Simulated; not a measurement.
**Charge state 0 of Cu_B in B (R-3m)**

One charge state (0) of a substitutional impurity in B (R-3m), run in a cell of 96 host atoms with 1 B taken out and 1 Cu put in.

Calculated with an electronic-structure code; plane-wave PAW DFT, PBEsol; relaxation and single points of a defect supercell.

## Step 1: The starting structure

The cell holds 96 atoms: 95 B and 1 Cu. Cell: a = 10.057 Å, b = 10.057 Å, c = 10.057 Å, α = 58.0°, β = 58.0°, γ = 58.0°. It derives from B (space group R-3m). Nearest the centre at fractional (0.611, 0.611, 0.315): Cu80 at 0.00 Å, B58 at 1.77 Å, B35 at 1.77 Å, B74 at 1.79 Å, B29 at 1.79 Å, B52 at 1.79 Å, B81 at 1.99 Å, B79 at 1.99 Å.

Known beforehand: the electronic dielectric constant, (10.40, 10.40, 7.74), and the static one, (10.57, 10.57, 7.78), computed on the host (DFPT, PBEsol).

The cell's shortest repeat is 9.8 Å.

Spin is on, and the cell's moment is fixed at 2 μB.

## Step 2: Relaxing the atoms, PBEsol

Each atom starts 0.05 Å or so off its site in a random direction: a symmetric start keeps its symmetry, and would miss off-centre moves and Jahn–Teller distortions. Forces are taken at the zone centre alone. The moment is locked at 2 μB to get this spin state; other moments, where tried, are runs of their own.

q0_M2.relax/input.yaml

```yaml
crystal:
  lattice:
    - [2.43825083, 1.40772477, 4.16655833]
    - [-2.43825083, 1.40772477, 4.16655833]
    - [0.0, -2.81544954, 4.16655833]
  atoms:
    - { symbol: B, position: [0.01061443, 0.65382878, 0.01061443] }
    - { symbol: B, position: [0.01061443, 0.01061443, 0.65382878] }
    - { symbol: B, position: [0.65382878, 0.01061443, 0.01061443] }
    - { symbol: B, position: [0.34617122, 0.98938557, 0.98938557] }
    - { symbol: B, position: [0.98938557, 0.34617122, 0.98938557] }
    - { symbol: B, position: [0.98938557, 0.98938557, 0.34617122] }
    - { symbol: B, position: [0.22158663, 0.62980954, 0.22158663] }
    - { symbol: B, position: [0.22158663, 0.22158663, 0.62980954] }
    - { symbol: B, position: [0.62980954, 0.22158663, 0.22158663] }
    - { symbol: B, position: [0.37019046, 0.77841337, 0.77841337] }
    - { symbol: B, position: [0.77841337, 0.37019046, 0.77841337] }
    - { symbol: B, position: [0.77841337, 0.77841337, 0.37019046] }
  supercell: [2, 2, 2]
  defects: [{ substitution: { at: 79, symbol: Cu } }]
basis:
  ecutwfc: 420
  xc_grid: 2
hamiltonian:
  xc: pbesol
kpoints:
  mp_grid: { grid: [1, 1, 1] }
magnetization:
  spin_polarized: true
  initial_magnetization: 2
  spin_locking: { lock_magnetization: hard }
scf:
  occupations: { method: fixed }
  max_iter: 100
output:
  forces: true
  charged_corrections: { epsilon: [10.4, 10.4, 7.74], static_epsilon: [10.57, 10.57, 7.78] }
relax:
  f_tol: 0.02
  max_steps: 80
  random_displacement: { amplitude: 0.05, seed: 9096 }
checkpoint:
  write: "../q0_M2.relax.run"
  compress: false
  write_wavefunctions: true
  write_every: 100000
```

Command:

```
$ dft run input.yaml --threads 4 --pin off --max-ram 6594MiB --backend cpu --events-out ev --progress --plain --runs-dir out
```

Numbers of over 12 decimals in the logs are rounded to 6 here.

Output:

```text
[... repeated set-up lines and file paths are left out, and long positions are rounded to six places ...]
Engine: dft, aarch64-unknown-linux-gnu
Pseudopotentials: kind: paw
Pseudopotential: B, paw, valence charge 3, recommended cutoff 420 eV (normal), B.paw
Pseudopotential: Cu, paw, valence charge 19, recommended cutoff 420 eV (normal), Cu.paw
Functional definition: PBEsol
  exchange = pbesol_x
  correlation = pbesol_c
Crystal: 96 atoms, lattice volume = 686.459 Å³
Basis set: ecut = 420 eV, 13449 PW (Γ), exchange–correlation on 144×144×144 points (8 copies of the dense FFT grid, shifted against one another)
Bands: 249, of which v1, the nominal top of the filled ones, is band 152 counted from 1 (151 counted from 0)
Symmetry: 1 space group operations
k-points: 1
Non-local potential: B, projectors of the file, l = 0: 2, l = 1: 2, l = 2: 1
Non-local potential: Cu, projectors of the file, l = 0: 3, l = 1: 2, l = 2: 3, l = 3: 1
PAW form: soft (Blöchl's): semilocal exchange-correlation on the pseudo side does not see the compensation charge
PAW frozen core: B, regenerated for the run's functional, and the local potential with it (the file was generated under x = pbe(κ = 0.804, μ = 0.219515), c = pbe(β = 0.066725))
PAW frozen core: Cu, regenerated for the run's functional, and the local potential with it (the file was generated under x = pbe(κ = 0.804, μ = 0.219515), c = pbe(β = 0.066725))
PAW one-centre angular grid: B, 110 points (default); XC on 64 Gauss nodes
PAW one-centre angular grid: Cu, 590 points (default); XC on 64 Gauss nodes
Initial density: superposition of atomic densities (chi_scale 0.1, normalization cell)
Starting moments: Σ|m| = 2 μB on 96 of 96 sites
Initial wavefunctions: pseudopotential atomic-orbital guess
Functional: x = pbesol(κ = 0.804, μ = 0.123457), c = pbesol(β = 0.046)
SCF iter   1: F=—  HF=-21128.613562 eV  |F-HF|=—  |Δ(HF+E_count)|=         —  Δρ=1.03e-1 (↑9.23e-2 ↓1.03e-1)  dr2=2.67e2  dr2_m=2.60e-1  M=2.000 μB ∫|m|=2.002 μB  β_m=0.30  ethr=3.10e-3  ⟨swp⟩=4.0  Hψ=2026  notcnv=0  defer=186
preconditioner: auto → Resta (q_TF=auto, 2.382 Å⁻¹)  ε∞=4.6  [insulator: Δε(μ)=0.177 eV  Ē_g=12.811 eV  n_scr=168 (ndim 8)  ℏωp=24.4 eV  f_vac=0.000  ε∞_Penn≈4.6]
spin=Collinear: Resta preconditioning applied to the charge; magnetization (m = ρ↑ − ρ↓) channel mixes plain (no charge-response kernel on spin).
SCF iter   2: F=—  HF=-21114.506435 eV  |F-HF|=—  |Δ(HF+E_count)|=    1.41e1  Δρ=5.84e-2 (↑5.59e-2 ↓5.84e-2)  dr2=8.91e1  dr2_m=6.05e-2  M=2.000 μB ∫|m|=2.009 μB  β_m=0.28  ethr=3.10e-3  ⟨swp⟩=3.0  Hψ=1122  notcnv=0  defer=186
SCF iter   3: F=—  HF=-21094.028101 eV  |F-HF|=—  |Δ(HF+E_count)|=    2.05e1  Δρ=3.04e-2 (↑3.02e-2 ↓3.04e-2)  dr2=3.39e1  dr2_m=2.70e-2  M=2.000 μB ∫|m|=2.020 μB  β_m=0.54  ethr=3.10e-3  ⟨swp⟩=3.0  Hψ=1033  notcnv=0  defer=183
SCF iter   4: F=—  HF=-21086.220706 eV  |F-HF|=—  |Δ(HF+E_count)|=    7.81e0  Δρ=3.98e-2 (↑3.00e-2 ↓3.98e-2)  dr2=3.62e1  dr2_m=1.82e-1  M=2.000 μB ∫|m|=2.045 μB  β_m=0.53  ethr=3.10e-3  ⟨swp⟩=3.5  Hψ=857  notcnv=0  defer=184
SCF iter   5: F=—  HF=-21083.008579 eV  |F-HF|=—  |Δ(HF+E_count)|=    3.21e0  Δρ=1.10e-2 (↑6.91e-3 ↓1.10e-2)  dr2=2.42e0  dr2_m=4.73e-2  M=2.000 μB ∫|m|=2.088 μB  β_m=0.69  ethr=3.10e-3  ⟨swp⟩=2.0  Hψ=710  notcnv=0  defer=184
SCF iter   6: F=—  HF=-21082.699254 eV  |F-HF|=—  |Δ(HF+E_count)|=   3.09e-1  Δρ=1.48e-3 (↑1.48e-3 ↓1.10e-3)  dr2=8.15e-2  dr2_m=2.22e-3  M=2.000 μB ∫|m|=2.094 μB  β_m=0.71  ethr=7.96e-4  ⟨swp⟩=2.0  Hψ=611  notcnv=0  defer=188
SCF iter   7: F=—  HF=-21082.698669 eV  |F-HF|=—  |Δ(HF+E_count)|=   5.85e-4  Δρ=1.03e-3 (↑1.03e-3 ↓6.28e-4)  dr2=1.71e-2  dr2_m=5.43e-4  M=2.000 μB ∫|m|=2.094 μB  β_m=0.85  ethr=2.68e-5  ⟨swp⟩=2.0  Hψ=608  notcnv=0  defer=190
SCF iter   8: F=—  HF=-21082.700345 eV  |F-HF|=—  |Δ(HF+E_count)|=   1.68e-3  Δρ=1.75e-4 (↑1.32e-4 ↓1.75e-4)  dr2=1.79e-3  dr2_m=2.68e-5  M=2.000 μB ∫|m|=2.093 μB  β_m=0.84  ethr=5.64e-6  ⟨swp⟩=2.0  Hψ=536  notcnv=0  defer=190
SCF iter   9: F=—  HF=-21082.700895 eV  |F-HF|=—  |Δ(HF+E_count)|=   5.51e-4  Δρ=9.99e-5 (↑7.57e-5 ↓9.99e-5)  dr2=2.51e-4  dr2_m=1.55e-6  M=2.000 μB ∫|m|=2.093 μB  β_m=0.86  ethr=5.90e-7  ⟨swp⟩=2.0  Hψ=590  notcnv=0  defer=180
SCF iter  10: F=—  HF=-21082.700909 eV  |F-HF|=—  |Δ(HF+E_count)|=   1.35e-5  Δρ=3.63e-5 (↑3.63e-5 ↓3.36e-5)  dr2=5.74e-5  dr2_m=1.15e-7  M=2.000 μB ∫|m|=2.093 μB  β_m=0.92  ethr=8.26e-8  ⟨swp⟩=2.0  Hψ=523  notcnv=0  defer=179
SCF iter  11: F=—  HF=-21082.700911 eV  |F-HF|=—  |Δ(HF+E_count)|=   2.30e-6  Δρ=3.25e-5 (↑3.25e-5 ↓3.16e-5)  dr2=2.37e-5  dr2_m=3.38e-8  M=2.000 μB ∫|m|=2.093 μB  β_m=0.77  ethr=1.89e-8  ⟨swp⟩=2.0  Hψ=560  notcnv=0  defer=181
SCF iter  12: F=—  HF=-21082.700908 eV  |F-HF|=—  |Δ(HF+E_count)|=   3.29e-6  Δρ=9.76e-6 (↑3.97e-6 ↓9.76e-6)  dr2=6.28e-7  dr2_m=1.08e-7  M=2.000 μB ∫|m|=2.093 μB  β_m=0.71  ethr=3.29e-9  ⟨swp⟩=4.0  Hψ=1116  notcnv=0
SCF iter  13: F=-21082.700908 eV  HF=-21082.700908 eV  |F-HF|=1.74e-9  |Δ(HF+E_count)|=   7.53e-8  Δρ=2.16e-6 (↑9.28e-7 ↓2.16e-6)  dr2=3.39e-8  dr2_m=8.05e-9  M=2.000 μB ∫|m|=2.093 μB  ethr=2.07e-10  ⟨swp⟩=3.0  Hψ=960  notcnv=0
SCF 1 converged in 13 iterations: F = -21082.700908 eV  dr2 = 3.39e-8
  greatest PAW one-centre occupation: 1.000 electrons in one spin orbital (limit 2), on the Cu atom at site 79 (counted from 0), in its partial waves of l = 0
relax step   1: F+E_penalty+E_count = -21082.70090762 eV  Δ(F+E_penalty+E_count) = +0.000e0 eV  max|allowed force component| = 9.780e0 eV/Å  Δτ_max = 0.0000 Å  (13 SCF iters, dr2 threshold 1.00e-5 eV, accepted)
[... the SCF cycles and remarks between the steps are left out from here to the last step ...]
relax step   2: F+E_penalty+E_count = -21086.01647366 eV  Δ(F+E_penalty+E_count) = -3.316e0 eV  max|allowed force component| = 6.477e0 eV/Å  Δτ_max = 0.0876 Å  (7 SCF iters, dr2 threshold 1.00e-4 eV, accepted)
relax step   3: F+E_penalty+E_count = -21087.94632895 eV  Δ(F+E_penalty+E_count) = -1.930e0 eV  max|allowed force component| = 1.293e0 eV/Å  Δτ_max = 0.1325 Å  (7 SCF iters, dr2 threshold 1.00e-4 eV, accepted)
relax step   4: F+E_penalty+E_count = -21087.87561635 eV  Δ(F+E_penalty+E_count) = +7.071e-2 eV  max|allowed force component| = 8.857e-1 eV/Å  Δτ_max = 0.2000 Å  (6 SCF iters, dr2 threshold 1.00e-4 eV, rejected (line search))
relax step   5: F+E_penalty+E_count = -21088.04608808 eV  Δ(F+E_penalty+E_count) = -9.976e-2 eV  max|allowed force component| = 3.202e-1 eV/Å  Δτ_max = 0.0876 Å  (9 SCF iters, accepted)
relax step   6: F+E_penalty+E_count = -21088.06248012 eV  Δ(F+E_penalty+E_count) = -1.639e-2 eV  max|allowed force component| = 1.040e-1 eV/Å  Δτ_max = 0.0827 Å  (7 SCF iters, dr2 threshold 6.41e-6 eV, accepted)
relax step   7: F+E_penalty+E_count = -21088.06495331 eV  Δ(F+E_penalty+E_count) = -2.473e-3 eV  max|allowed force component| = 7.262e-2 eV/Å  Δτ_max = 0.0158 Å  (7 SCF iters, dr2 threshold 6.76e-7 eV, accepted)
relax step   8: F+E_penalty+E_count = -21088.06602360 eV  Δ(F+E_penalty+E_count) = -1.070e-3 eV  max|allowed force component| = 9.863e-3 eV/Å  Δτ_max = 0.0066 Å  (6 SCF iters, dr2 threshold 5.57e-7 eV, accepted)
iter 1 solved again at ethr=1.50e-11 eV; its pass at ethr=3.10e-3 eV (dr2=4.56e-8 eV) is discarded
SCF iter   1: F=—  HF=-21088.066024 eV  |F-HF|=—  |Δ(HF+E_count)|=         —  Δρ=1.43e-6 (↑1.42e-6 ↓1.43e-6)  dr2=4.57e-8  dr2_m=5.91e-10  M=2.000 μB ∫|m|=2.092 μB  β_m=0.30  ethr=1.50e-11  ⟨swp⟩=1.0  Hψ=1138  notcnv=0  defer=178
iter 2 did not close the SCF: its close was put off for a magnetic moment that had not settled (scf_convergence_deferred on its scf_iter line)
SCF iter   2: F=-21088.066024 eV  HF=-21088.066024 eV  |F-HF|=3.14e-9  |Δ(HF+E_count)|=  1.20e-10  Δρ=1.11e-6 (↑9.33e-7 ↓1.11e-6)  dr2=2.22e-8  dr2_m=5.46e-10  M=2.000 μB ∫|m|=2.092 μB  β_m=0.37  ethr=1.50e-11  ⟨swp⟩=3.0  Hψ=931  notcnv=0
SCF iter   3: F=-21088.066024 eV  HF=-21088.066024 eV  |F-HF|=1.32e-9  |Δ(HF+E_count)|=   1.19e-9  Δρ=7.30e-7 (↑7.30e-7 ↓7.08e-7)  dr2=1.18e-8  dr2_m=1.83e-10  M=2.000 μB ∫|m|=2.092 μB  ethr=7.30e-12  ⟨swp⟩=1.0  Hψ=1125  notcnv=0
SCF 9 converged in 3 iterations: F = -21088.066024 eV  dr2 = 1.18e-8
relax step   9: F+E_penalty+E_count = -21088.06602362 eV  Δ(F+E_penalty+E_count) = -1.566e-8 eV  max|allowed force component| = 9.862e-3 eV/Å  Δτ_max = 0.0000 Å  (3 SCF iters, accepted)
NSCF: frozen V_eff on 1 k-points
the band table was solved once a step of the walk had ended and its energy, with any forces and stress, was formed, with the checks that follow a solve (2472 applications of the Hamiltonian). They found nothing against the state; [...]
SCF converged after 3 iterations
Magnetization: 2.0000 μB (153.0000 up, 151.0000 down)
Absolute magnetization: 2.1011 μB (∫|ρ↑−ρ↓|, with the PAW one-centre terms)
Spin contamination: 0.0017 ħ² per cell (⟨S²⟩ above its minimum at these occupations)
Per-site moments (μB) at R_I (Å): [(0.0054983, 0.690845), (0.00197247, 0.691238), (0.00549079, 0.690840), [... 93 left out ...]
Free energy (F): -21088.066024 eV
Harris-Foulkes:  -21088.066024 eV  (|F-HF|=1.32e-9)
Internal energy: -21088.066024 eV  (E = F + TS)
E sigma→0 (E₀):  -21088.066024 eV
Fermi energy:    9.960610 (↑ 10.068287, ↓ 9.184152) eV
--- Per-component energies (eV) ---
  E_band       = 298.556337
  E_kinetic    = 5068.548279
  E_local      = -9757.971766  (includes V_loc(G=0)·N_el)
  E_nonlocal   = 1465.299054
  E_hartree    = 4002.002710
  E_xc         = -3167.355096
  E_vxc        = -3785.874116  (∫ρ·V_xc dr)
  E_paw        = -8791.813777  (= ΣΔE_a)
  E_vpaw       = -695.455675  (= ΣTr[D̂ρ^β])
  E_aug_tail   = 0.000003  (compensation charges beyond the density's cutoff)
  E_ewald      = -9908.379172
  E_core_change = 1.603741  (= ΣΔE_core)
  E_smearing   = -0.000000  (= −TS)
  E_closure    = -0.000000  (closes the sum)
  Σ components = -21088.066024   (vs F -21088.066024, Δ=0.00e0)
--- Forces (eV/Å), atoms counted from 1 ---
  atom   1  B     -0.00023253     0.00070153     0.00031961
  atom   2  B      0.00062293    -0.00279109     0.00147583
  [... 26 atoms left out ...]
  atom  29  B     -0.00366052     0.00046981     0.00754465
  [... 5 atoms left out ...]
  atom  35  B      0.00225837     0.00518413     0.00294513
  atom  36  B      0.00217491     0.00282088     0.00021125
  [... 15 atoms left out ...]
  atom  52  B      0.00431908     0.00265748     0.00721097
  [... 5 atoms left out ...]
  atom  58  B     -0.00406858     0.00027151     0.00285107
  [... 1 atom left out ...]
  atom  60  B      0.00361766     0.00165985    -0.00140855
  [... 13 atoms left out ...]
  atom  74  B      0.00216914     0.00253449     0.00084781
  [... 4 atoms left out ...]
  atom  79  B     -0.00164989     0.00644200    -0.00093674
  atom  80  Cu    -0.00217552    -0.00439440     0.00065003
  atom  81  B      0.00354575     0.00714283    -0.00117832
  [... 15 atoms left out ...]
  max |Σ_I F_I| component: 1.08e-4 eV/Å
--- Band table (eV) ---
  k-point 0 ↑: bands = ["-104.0619", "-61.6987", "-61.5710", "-61.4640", [... 241 left out ...] "18.9711", "19.0084", "19.0191", "19.0680"]
  k-point 0 ↓: bands = ["-103.8316", "-61.4111", "-61.3866", "-61.2630", [... 241 left out ...] "19.0080", "19.0452", "19.0545", "19.0965"]
--- Relaxed structure (9 steps of the walk, 8 accepted, 0 SCFs on fresh bases) ---
  F+E_penalty+E_count = -21088.06602362 eV   max|allowed force component| = 9.862e-3 eV/Å
  atoms:
    - { symbol: B, position: [0.004116, 0.326394, 0.007962] }
    - { symbol: B, position: [0.005297, 0.004628, 0.326901] }
    [... 26 atoms left out ...]
    - { symbol: B, position: [0.480850, 0.668348, 0.517090] }
    [... 5 atoms left out ...]
    - { symbol: B, position: [0.376134, 0.687437, 0.399719] }
    - { symbol: B, position: [0.398477, 0.881167, 0.185343] }
    [... 15 atoms left out ...]
    - { symbol: B, position: [0.669030, 0.480164, 0.517117] }
    [... 5 atoms left out ...]
    - { symbol: B, position: [0.688174, 0.375433, 0.399676] }
    [... 1 atom left out ...]
    - { symbol: B, position: [0.881736, 0.397926, 0.185350] }
    [... 13 atoms left out ...]
    - { symbol: B, position: [0.501055, 0.500443, 0.334621] }
    [... 4 atoms left out ...]
    - { symbol: B, position: [0.623328, 0.821274, 0.092763] }
    - { symbol: Cu, position: [0.631269, 0.630515, 0.298228] }
    - { symbol: B, position: [0.821942, 0.622736, 0.092715] }
    [... 15 atoms left out ...]
```

The job ended after 66 s (4 threads of Arm Neoverse V2, shared host; peak memory 1.4 GiB).

The steps of the relaxation:

```tsv
step	energy less that of the first step (eV)	largest force component (eV/Å)
1	0.0000	9.7800
2	-3.3156	6.4772
3	-5.2454	1.2934
4	-5.1747	0.8857
5	-5.3452	0.3202
6	-5.3616	0.1040
7	-5.3640	0.0726
8	-5.3651	0.0099
9	-5.3651	0.0099
```

Relaxation step 4 was tried and not accepted.

The atoms that moved most (Å, from the sites as typed, ahead of the random displacement, the mean shift of all atoms taken out):

```tsv
atom	dx	dy	dz	length
Cu80	0.000	0.210	0.195	0.287
B52	0.048	-0.176	0.031	0.185
B29	-0.048	-0.175	0.031	0.184
B81	-0.027	0.158	0.007	0.161
B79	0.027	0.158	0.007	0.160
B58	0.079	-0.086	-0.003	0.117
B35	-0.078	-0.086	-0.003	0.117
B18	0.000	-0.096	-0.037	0.103
```

The largest force component ends at 0.0099 eV/Å, within the tolerance of 0.02 eV/Å. The energy fell by 5.37 eV, counted from the randomly displaced start.

Neighbours of Cu80 at the end:

```tsv
atom	distance (Å)
B81	1.941
B79	1.941
B52	2.007
B29	2.007
B58	2.059
B35	2.059
B74	2.088
B60	2.578
B36	2.580
```

[end of part 1 of 2]

[Logs are printed without paths, hosts, clocks, repeated set-up lines and the standing remarks that a program may print on its own settings, such as how far it seeks lower states.]

[Hosts, paths, dates, database ids (printed as entryN), source tags and the programs' standing remarks are cut or masked in the printed files.]

[A defect's name tells the site on which it was built; relaxed atoms can leave that site.]

[For some hosts the program warned that the k-mesh of the response run may be too coarse for force constants and the static dielectric constant; such warnings are not shown here.]
